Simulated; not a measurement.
# The antisite As_Ga in GaAs (F-43m) at charge +1

Wanted: the geometry of As_Ga at charge +1 in GaAs (F-43m), and the states that it brings. We take a cell of 64 host atoms with 1 Ga taken out and 1 As put in.

Main program and level: unnamed code; plane-wave PAW DFT, PBEsol; relaxation of all atoms of a supercell at fixed charge in a uniform background; PAW set soft_1.

**1. Set-up**

The cell holds 64 atoms: 31 Ga and 33 As. Its edges and angles: a = 11.320 Å, b = 11.320 Å, c = 11.320 Å, α = 90.0°, β = 90.0°, γ = 90.0°. It derives from GaAs (space group F-43m). Nearest the centre at fractional (0.500, 0.500, 0.500): As57 at 0.00 Å, As8 at 2.45 Å, As46 at 2.45 Å, As31 at 2.45 Å, As53 at 2.45 Å, Ga27 at 4.00 Å, Ga19 at 4.00 Å, Ga12 at 4.00 Å. The cell carries charge +1.

Coordinates:

```xyz
64
Lattice="11.3200 0.0000 0.0000 0.0000 0.0000 -11.3200 0.0000 11.3200 0.0000" Properties=species:S:1:pos:R:3 pbc="T T T"
Ga    0.0000    0.0000    0.0000
Ga    0.0000    2.8300   -2.8300
Ga    2.8300    2.8300    0.0000
Ga    2.8300    0.0000   -2.8300
As    1.4150    4.2450   -1.4150
As    1.4150    1.4150   -4.2450
As    4.2450    1.4150   -1.4150
As    4.2450    4.2450   -4.2450
Ga    0.0000    5.6600    0.0000
Ga    0.0000    8.4900   -2.8300
Ga    2.8300    8.4900    0.0000
Ga    2.8300    5.6600   -2.8300
As    1.4150    9.9050   -1.4150
As    1.4150    7.0750   -4.2450
As    4.2450    7.0750   -1.4150
As    4.2450    9.9050   -4.2450
Ga    0.0000    0.0000   -5.6600
Ga    0.0000    2.8300   -8.4900
Ga    2.8300    2.8300   -5.6600
Ga    2.8300    0.0000   -8.4900
As    1.4150    4.2450   -7.0750
As    1.4150    1.4150   -9.9050
As    4.2450    1.4150   -7.0750
As    4.2450    4.2450   -9.9050
Ga    0.0000    5.6600   -5.6600
Ga    0.0000    8.4900   -8.4900
Ga    2.8300    8.4900   -5.6600
Ga    2.8300    5.6600   -8.4900
As    1.4150    9.9050   -7.0750
As    1.4150    7.0750   -9.9050
As    4.2450    7.0750   -7.0750
As    4.2450    9.9050   -9.9050
Ga    5.6600    0.0000    0.0000
Ga    5.6600    2.8300   -2.8300
Ga    8.4900    2.8300    0.0000
Ga    8.4900    0.0000   -2.8300
As    7.0750    4.2450   -1.4150
As    7.0750    1.4150   -4.2450
As    9.9050    1.4150   -1.4150
As    9.9050    4.2450   -4.2450
Ga    5.6600    5.6600    0.0000
Ga    5.6600    8.4900   -2.8300
Ga    8.4900    8.4900    0.0000
Ga    8.4900    5.6600   -2.8300
As    7.0750    9.9050   -1.4150
As    7.0750    7.0750   -4.2450
As    9.9050    7.0750   -1.4150
As    9.9050    9.9050   -4.2450
Ga    5.6600    0.0000   -5.6600
Ga    5.6600    2.8300   -8.4900
Ga    8.4900    2.8300   -5.6600
Ga    8.4900    0.0000   -8.4900
As    7.0750    4.2450   -7.0750
As    7.0750    1.4150   -9.9050
As    9.9050    1.4150   -7.0750
As    9.9050    4.2450   -9.9050
As    5.6600    5.6600   -5.6600
Ga    5.6600    8.4900   -8.4900
Ga    8.4900    8.4900   -5.6600
Ga    8.4900    5.6600   -8.4900
As    7.0750    9.9050   -7.0750
As    7.0750    7.0750   -9.9050
As    9.9050    7.0750   -7.0750
As    9.9050    9.9050   -9.9050
```

Screening for the image-charge correction: ε∞ = 14.26, ε0 = 16.21, computed on the host (DFPT, PBEsol).

The cell's shortest repeat is 11.3 Å.

Spin is on, and the cell's moment is fixed at 1 μB.

**2. Relaxation, PBEsol**

Random displacements of about 0.04 Å break the site symmetry at the start, so that the relaxation can reach a distorted minimum if there is one. Forces are taken at one point at (¼, ¼, ¼). The cell holds 1 electron fewer than the neutral one, with a uniform background that keeps it neutral on the whole. The electron count is odd, so at least one spin is unpaired; this run locks the moment at 1 μB.

The input, qp1_M1.relax/input.yaml:

```yaml
crystal:
  lattice:
    - [5.66, 0.0, 0.0]
    - [0.0, 0.0, -5.66]
    - [0.0, 5.66, 0.0]
  atoms:
    - { symbol: Ga, position: [0.0, 0.0, 0.0] }
    - { symbol: Ga, position: [0.0, 0.5, 0.5] }
    - { symbol: Ga, position: [0.5, 0.0, 0.5] }
    - { symbol: Ga, position: [0.5, 0.5, 0.0] }
    - { symbol: As, position: [0.25, 0.25, 0.75] }
    - { symbol: As, position: [0.25, 0.75, 0.25] }
    - { symbol: As, position: [0.75, 0.25, 0.25] }
    - { symbol: As, position: [0.75, 0.75, 0.75] }
  supercell: [2, 2, 2]
  defects: [{ substitution: { at: 56, symbol: As } }]
total_charge: 1
basis:
  ecutwfc: 420
  xc_grid: 2
hamiltonian:
  xc: pbesol
  pseudopotentials: { kind: paw, paw: { folder: soft_1 }, xc_functional: pbe }
kpoints:
  mp_grid: { grid: [1, 1, 1], shift: [0.25, 0.25, 0.25] }
magnetization:
  spin_polarized: true
  initial_magnetization: 1
  spin_locking: { lock_magnetization: hard }
scf:
  occupations: { method: fixed }
  max_iter: 100
output:
  forces: true
  charged_corrections:
    epsilon: 14.26
    static_epsilon: 16.21
    defect_position: [0.5, 0.5, 0.5]
relax:
  f_tol: 0.015
  max_steps: 60
  random_displacement: { amplitude: 0.04, seed: 438 }
checkpoint:
  write: "../qp1_M1.relax.run"
  compress: false
  write_wavefunctions: true
  write_every: 100000
```

Launch:

```bash
$ dft run input.yaml --threads 32 --pin off --max-ram 84787MiB --backend cuda --events-out ev --progress --plain --runs-dir out --max-vram 78GiB
```

Numbers of over 12 decimals in the logs are rounded to 6 here.

The program printed:

```text
[... repeated set-up lines and file paths are left out, and long positions are rounded to six places ...]
Engine: dft, aarch64-unknown-linux-gnu
Pseudopotentials: kind: paw
Pseudopotential: Ga, paw, valence charge 13, recommended cutoff 420 eV (normal), soft_1/Ga.paw
Pseudopotential: As, paw, valence charge 15, recommended cutoff 420 eV (normal), soft_1/As.paw
Functional definition: PBEsol
  exchange = pbesol_x
  correlation = pbesol_c
[...]
Crystal: 64 atoms, lattice volume = 1450.572 Å³
Basis set: ecut = 420 eV, 28353 PW (Γ), exchange–correlation on 160×160×160 points (8 copies of the dense FFT grid, shifted against one another)
Bands: 539, of which v1, the nominal top of the filled ones, is band 449 counted from 1 (448 counted from 0)
Symmetry: 1 space group operations
k-points: 1
Non-local potential: Ga, projectors of the file, l = 0: 2, l = 1: 2, l = 2: 3, l = 3: 1
Non-local potential: As, projectors of the file, l = 0: 2, l = 1: 2, l = 2: 3, l = 3: 1
PAW form: soft (Blöchl's): semilocal exchange-correlation on the pseudo side does not see the compensation charge
PAW frozen core: Ga, regenerated for the run's functional, and the local potential with it (the file was generated under x = pbe(κ = 0.804, μ = 0.219515), c = pbe(β = 0.066725))
PAW frozen core: As, regenerated for the run's functional, and the local potential with it (the file was generated under x = pbe(κ = 0.804, μ = 0.219515), c = pbe(β = 0.066725))
PAW one-centre angular grid: Ga, 590 points (default); XC on 64 Gauss nodes
PAW one-centre angular grid: As, 590 points (default); XC on 64 Gauss nodes
Initial density: superposition of atomic densities (chi_scale 0.1, normalization cell)
Starting moments: Σ|m| = 1 μB on 64 of 64 sites
Initial wavefunctions: pseudopotential atomic-orbital guess
[...]
Functional: x = pbesol(κ = 0.804, μ = 0.123457), c = pbesol(β = 0.046)
iter 1 solved again at ethr=2.45e-3 eV; its pass at ethr=3.10e-3 eV (dr2=2.20e1 eV) is discarded
SCF iter   1: F=—  HF=-274900.242758 eV  |Δ(HF+E_count)|=         —  Δρ=1.98e-2 (↑1.90e-2 ↓1.98e-2)  dr2=2.20e1  dr2_m=4.41e-2  M=1.000 μB ∫|m|=1.024 μB  Hψ=4550
preconditioner: auto → Resta (q_TF=auto, 2.518 Å⁻¹)  ε∞=3.8  [insulator: Δε(μ)=0.565 eV  Ē_g=13.990 eV  n_scr=388 (ndim 8)  ℏωp=23.2 eV  f_vac=0.001  ε∞_Penn≈3.8]
spin=Collinear: Resta preconditioning applied to the charge; magnetization (m = ρ↑ − ρ↓) channel mixes plain (no charge-response kernel on spin).
SCF iter   2: F=—  HF=-274897.190219 eV  |Δ(HF+E_count)|=    3.05e0  Δρ=1.50e-2 (↑1.43e-2 ↓1.50e-2)  dr2=1.06e1  dr2_m=2.36e-2  M=1.000 μB ∫|m|=1.031 μB  Hψ=920
[...]
SCF iter   9: F=-274895.040326 eV  HF=-274895.040323 eV  |Δ(HF+E_count)|=   6.61e-6  Δρ=6.73e-6 (↑6.47e-6 ↓6.73e-6)  dr2=1.54e-6  dr2_m=3.60e-9  M=1.000 μB ∫|m|=1.107 μB  Hψ=3186
SCF 1 converged in 9 iterations: F = -274895.040326 eV  dr2 = 1.54e-6
  greatest PAW one-centre occupation: 0.999 electrons in one spin orbital (limit 2), on the As atom at site 56 (counted from 0), in its partial waves of l = 2
relax step   1: F+E_penalty+E_count = -274895.04032585 eV  Δ(F+E_penalty+E_count) = +0.000e0 eV  max|allowed force component| = 9.099e-1 eV/Å  Δτ_max = 0.0000 Å  (9 SCF iters, dr2 threshold 5.63e-6 eV, accepted)
[... the SCF cycles and remarks between the steps are left out from here to the last step ...]
relax step   2: F+E_penalty+E_count = -274895.75253657 eV  Δ(F+E_penalty+E_count) = -7.122e-1 eV  max|allowed force component| = 1.731e-1 eV/Å  Δτ_max = 0.1466 Å  (6 SCF iters, dr2 threshold 5.17e-5 eV, accepted)
relax step   3: F+E_penalty+E_count = -274895.78915612 eV  Δ(F+E_penalty+E_count) = -3.662e-2 eV  max|allowed force component| = 5.886e-2 eV/Å  Δτ_max = 0.0479 Å  (6 SCF iters, dr2 threshold 1.87e-6 eV, accepted)
relax step   4: F+E_penalty+E_count = -274895.76801513 eV  Δ(F+E_penalty+E_count) = +2.114e-2 eV  max|allowed force component| = 2.215e-1 eV/Å  Δτ_max = 0.0997 Å  (8 SCF iters, rejected (line search))
[...]
SCF iter   1: F=—  HF=-274895.793228 eV  |Δ(HF+E_count)|=         —  Δρ=8.03e-4 (↑7.24e-4 ↓8.03e-4)  dr2=1.78e-2  dr2_m=7.55e-4  M=1.000 μB ∫|m|=1.112 μB  Hψ=2813
[...]
SCF iter   2: F=—  HF=-274895.790379 eV  |Δ(HF+E_count)|=   2.85e-3  Δρ=5.68e-4 (↑5.23e-4 ↓5.68e-4)  dr2=8.70e-3  dr2_m=4.13e-4  M=1.000 μB ∫|m|=1.112 μB  Hψ=1364
SCF iter   3: F=—  HF=-274895.792093 eV  |Δ(HF+E_count)|=   1.71e-3  Δρ=6.56e-5 (↑6.56e-5 ↓5.68e-5)  dr2=1.84e-4  dr2_m=7.82e-6  M=1.000 μB ∫|m|=1.112 μB  Hψ=1807
SCF iter   4: F=—  HF=-274895.789872 eV  |Δ(HF+E_count)|=   2.22e-3  Δρ=2.33e-5 (↑2.33e-5 ↓2.18e-5)  dr2=3.64e-5  dr2_m=9.74e-7  M=1.000 μB ∫|m|=1.112 μB  Hψ=1805
SCF iter   5: F=—  HF=-274895.792609 eV  |Δ(HF+E_count)|=   2.74e-3  Δρ=6.55e-6 (↑5.98e-6 ↓6.55e-6)  dr2=2.55e-6  dr2_m=8.12e-8  M=1.000 μB ∫|m|=1.112 μB  Hψ=1805
SCF iter   6: F=—  HF=-274895.792610 eV  |Δ(HF+E_count)|=   5.76e-7  Δρ=3.06e-6 (↑2.96e-6 ↓3.06e-6)  dr2=5.47e-7  dr2_m=1.29e-8  M=1.000 μB ∫|m|=1.112 μB  Hψ=1805
SCF iter   7: F=—  HF=-274895.792610 eV  |Δ(HF+E_count)|=   1.73e-7  Δρ=1.32e-6 (↑1.32e-6 ↓1.29e-6)  dr2=1.03e-7  dr2_m=1.45e-9  M=1.000 μB ∫|m|=1.112 μB  Hψ=1805
SCF iter   8: F=-274895.792610 eV  HF=-274895.792610 eV  |Δ(HF+E_count)|=   2.18e-8  Δρ=3.64e-7 (↑3.62e-7 ↓3.64e-7)  dr2=1.03e-8  dr2_m=2.37e-11  M=1.000 μB ∫|m|=1.112 μB  Hψ=3412
SCF 5 converged in 8 iterations: F = -274895.792610 eV  dr2 = 1.03e-8
relax step   5: F+E_penalty+E_count = -274895.79260982 eV  Δ(F+E_penalty+E_count) = -3.454e-3 eV  max|allowed force component| = 1.052e-2 eV/Å  Δτ_max = 0.0115 Å  (8 SCF iters, accepted)
[...]
NSCF: frozen V_eff on 1 k-points
the band table was solved once a step of the walk had ended and its energy, with any forces and stress, was formed, with the checks that follow a solve (4465 applications of the Hamiltonian). They found nothing against the state; [...]
SCF converged after 8 iterations
Stability checked in part: among states of this total moment the steps that led to this state did not find it unstable. No probe was made; neither looks for a lower state of another moment (fixed_total_moment; see scf.lower_state_search)
Magnetization: 1.0000 μB (449.0000 up, 448.0000 down)
Absolute magnetization: 1.0991 μB (∫|ρ↑−ρ↓|, with the PAW one-centre terms)
Spin contamination: 0.0013 ħ² per cell (⟨S²⟩ above its minimum at these occupations)
Per-site moments (μB) at R_I (Å): [(-4.838555860326682e-5, 1.009881), (0.000722685, 1.009433), (0.000725368, 1.009447), [... 6 left out ...]
Free energy (F): -274895.792610 eV
Harris-Foulkes:  -274895.792610 eV  (|F-HF|=4.83e-9)
Internal energy: -274895.792610 eV  (E = F + TS)
E sigma→0 (E₀):  -274895.792610 eV
Fermi energy:    8.016000 (↑ 8.016000, ↓ 7.517017) eV
--- Per-component energies (eV) ---
  E_band       = -10587.810343
  E_kinetic    = 6688.088490
  E_local      = -117817.136839  (includes V_loc(G=0)·N_el)
  E_nonlocal   = -15791.364068
  E_hartree    = 68422.519563
  E_xc         = -4250.124606
  E_vxc        = -4161.679383  (∫ρ·V_xc dr)
  E_paw        = -125558.084649  (= ΣΔE_a)
  E_vpaw       = -16350.746795  (= ΣTr[D̂ρ^β])
  E_aug_tail   = -0.007703  (compensation charges beyond the density's cutoff)
  E_ewald      = -86648.327347
  E_core_change = 58.644549  (= ΣΔE_core)
  E_smearing   = -0.000000  (= −TS)
  E_closure    = 0.000000  (closes the sum)
  E_deformation_potential = 13.871878  (in the stress; not in F)
  Σ components = -274895.792610   (vs F -274895.792610, Δ=0.00e0)
--- Forces (eV/Å), atoms counted from 1 ---
  atom   1  Ga     0.00120381     0.00122378    -0.00188862
  atom   2  Ga    -0.00233814     0.00084780    -0.00136153
  [... 4 atoms left out ...]
  [... 58 more lines of this table ...]
  max |Σ_I F_I| component: 5.81e-6 eV/Å
--- Charged-cell corrections in eV (Makov–Payne, q = +1.000 e, ε = 16.210) ---
  F (periodic)     = -274895.792610  (uncorrected; the corrections below are reported, never added to it)
  E_corr1          = +0.111326  (monopole, q²α_M/2εL)
  F Makov-Payne    = -274895.681284  (F + E_corr1; no measured alignment; for a localised charge, not one spread in a band: unchecked)
  no potential alignment in this run, which stands beside a crystal: run the host's input off dft write-host-input, and read the two finished runs by dft place-levels (neither reads a slab, a wire or a sheet, whose cell leaves a vacuum)
--- Band table (eV) ---
  k-point 0 ↑: bands = ["-28.6630", "-28.6542", "-28.6541", "-28.6460", "-28.6459", "-27.8932", "-27.8589", "-27.8589", "-27.7971", [... rest cut ...]
  k-point 0 ↓: bands = ["-28.6267", "-28.6258", "-28.6257", "-28.6175", "-28.6174", "-27.8809", "-27.8491", "-27.8490", "-27.7690", [... rest cut ...]
--- Relaxed structure (5 steps of the walk, 4 accepted, 0 SCFs on fresh bases) ---
  F+E_penalty+E_count = -274895.79260982 eV   max|allowed force component| = 1.052e-2 eV/Å
  atoms:
    - { symbol: Ga, position: [-0.000667, -0.000418, -0.000363] }
    - { symbol: Ga, position: [-6.709997158144915e-5, 0.249411, 0.249442] }
    [... 4 atoms left out ...]
  [... 58 more lines of this table ...]
```

The job ended after 11 s (1 × NVIDIA GB200 with 32 threads of Arm Neoverse V2, shared host; peak memory 2.5 GiB).

Step by step:

| step | energy less that of the first step (eV) | largest force component (eV/Å) |
| --- | --- | --- |
| 1 | 0.0000 | 0.9099 |
| 2 | -0.7122 | 0.1731 |
| 3 | -0.7488 | 0.0589 |
| 4 | -0.7277 | 0.2215 |
| 5 | -0.7523 | 0.0105 |

Relaxation step 4 was tried and not accepted.

The atoms that moved most (Å, from the sites as typed, ahead of the random displacement, the mean shift of all atoms taken out):

| atom | dx | dy | dz | length |
| --- | --- | --- | --- | --- |
| As46 | 0.043 | 0.044 | 0.089 | 0.108 |
| As53 | 0.043 | -0.088 | -0.043 | 0.107 |
| As31 | -0.088 | 0.042 | -0.042 | 0.106 |
| Ga28 | -0.036 | -0.032 | -0.029 | 0.057 |
| Ga42 | -0.032 | 0.029 | 0.036 | 0.056 |
| Ga44 | 0.028 | -0.032 | 0.037 | 0.056 |
| Ga50 | -0.032 | -0.037 | -0.028 | 0.056 |
| Ga51 | 0.028 | -0.037 | 0.032 | 0.056 |

The largest force component ends at 0.0105 eV/Å, within the tolerance of 0.015 eV/Å. The energy fell by 0.75 eV, counted from the randomly displaced start.

Neighbours of As57 at the end:

| atom | distance (Å) |
| --- | --- |
| As8 | 2.511 |
| As31 | 2.537 |
| As53 | 2.539 |
| As46 | 2.539 |
| Ga58 | 3.983 |
| Ga59 | 3.985 |
| Ga60 | 3.985 |
| Ga27 | 4.048 |
| Ga42 | 4.049 |
| Ga50 | 4.049 |
| Ga28 | 4.049 |
| Ga44 | 4.049 |
| Ga51 | 4.049 |
| Ga12 | 4.050 |
| Ga19 | 4.051 |
| Ga34 | 4.051 |

**3. A series in k-points**

The input, qp1_M1.kg/input.yaml:

```yaml
crystal:
  checkpoint: "../qp1_M1.relax.run"
  host: checkpoint
total_charge: 1
basis:
  ecutwfc: 420
  xc_grid: 2
hamiltonian:
  xc: pbesol
  pseudopotentials: { kind: paw, paw: { folder: soft_1 }, xc_functional: pbe }
kpoints:
  mp_grid: { grid: [1, 1, 1] }
magnetization:
  spin_polarized: true
  initial_magnetization: 1
  spin_locking: { lock_magnetization: hard }
scf:
  occupations: { method: fixed }
  max_iter: 100
output:
  forces: true
  charged_corrections:
    epsilon: 14.26
    static_epsilon: 16.21
    defect_position: [0.5, 0.5, 0.5]
  eigenvalues: true
checkpoint:
  read: "../qp1_M1.relax.run"
  write: "../qp1_M1.kg.run"
  compress: false
  write_wavefunctions: false
  write_every: 100000
```

Single points on the same structure, on 1 × NVIDIA GB200 with 32 threads of Arm Neoverse V2, shared host:

| setting | threads | energy less the last (eV) | largest force (eV/Å) | SCF cycles | time | peak memory (GiB) |
| --- | --- | --- | --- | --- | --- | --- |
| 1x1x1 Gamma-centred | 32 | 6.0532 | 0.209 | 16 | 3.3 s | 1.3 |
| 1x1x1 Gamma-centred | 32 | 6.0369 | 0.246 | 10 | 2.8 s | 1.4 |
| 1x1x1 shifted 0.25 0.25 0.25 | 32 | 0.0508 | 0.011 | 2 | 2.6 s | 2.0 |
| 2x2x2 Gamma-centred | 32 | 0.2204 | 0.133 | 9 | 6.2 s | 1.9 |
| 2x2x2 Gamma-centred | 32 | 0.2140 | 0.113 | 9 | 7.2 s | 1.8 |
| 2x2x2 shifted 0.5 0.5 0.5 | 32 | 0.0786 | 0.164 | 8 | 4.9 s | 1.9 |
| 3x3x3 Gamma-centred | 32 | 0.0165 | 0.118 | 9 | 18 s | 2.5 |
| 3x3x3 Gamma-centred | 32 | 0.0156 | 0.115 | 9 | 17 s | 2.5 |
| 4x4x4 shifted 0.5 0.5 0.5 | 32 | 0.0000 | 0.117 | 9 | 36 s | 2.9 |

**4. What came out**

* charge: +1
* total moment: 1.00 μB, locked in the input
* energy gained in the first finished relaxation of this state as set up: 0.75 eV, from the randomly displaced start
* largest displacement from the ideal sites: 0.11 Å
* neighbours of As57: As 2.51, As 2.54, As 2.54, As 2.54, Ga 3.98, Ga 3.98, Ga 3.99 Å
* move of As57 off its site: 0.04 Å

What this shows: At charge +1 the cell relaxes by 0.75 eV from its start (a figure that depends in part on that start) in its first finished relaxation; after the last one (PBEsol) atoms stand up to 0.11 Å from the ideal sites. The energy fell by 0.752 eV from the randomly displaced start; against the sites as typed, As46 ends farthest off, by 0.11 Å, once the mean shift is taken out. The character of the states at the filling edge was not obtained, because no run with that analysis finished for this charge. Limits: one k-point off the zone centre stands for the whole zone; PBEsol makes the gap too small and tends to spread out bound carriers.

[Logs are printed without paths, hosts, clocks, repeated set-up lines and the standing remarks that a program may print on its own settings, such as how far it seeks lower states.]

[Hosts, paths, dates, database ids (printed as entryN), source tags and the programs' standing remarks are cut or masked in the printed files.]

[A defect's name tells the site on which it was built; relaxed atoms can leave that site.]

[For some hosts the program warned that the k-mesh of the response run may be too coarse for force constants and the static dielectric constant; such warnings are not shown here.]
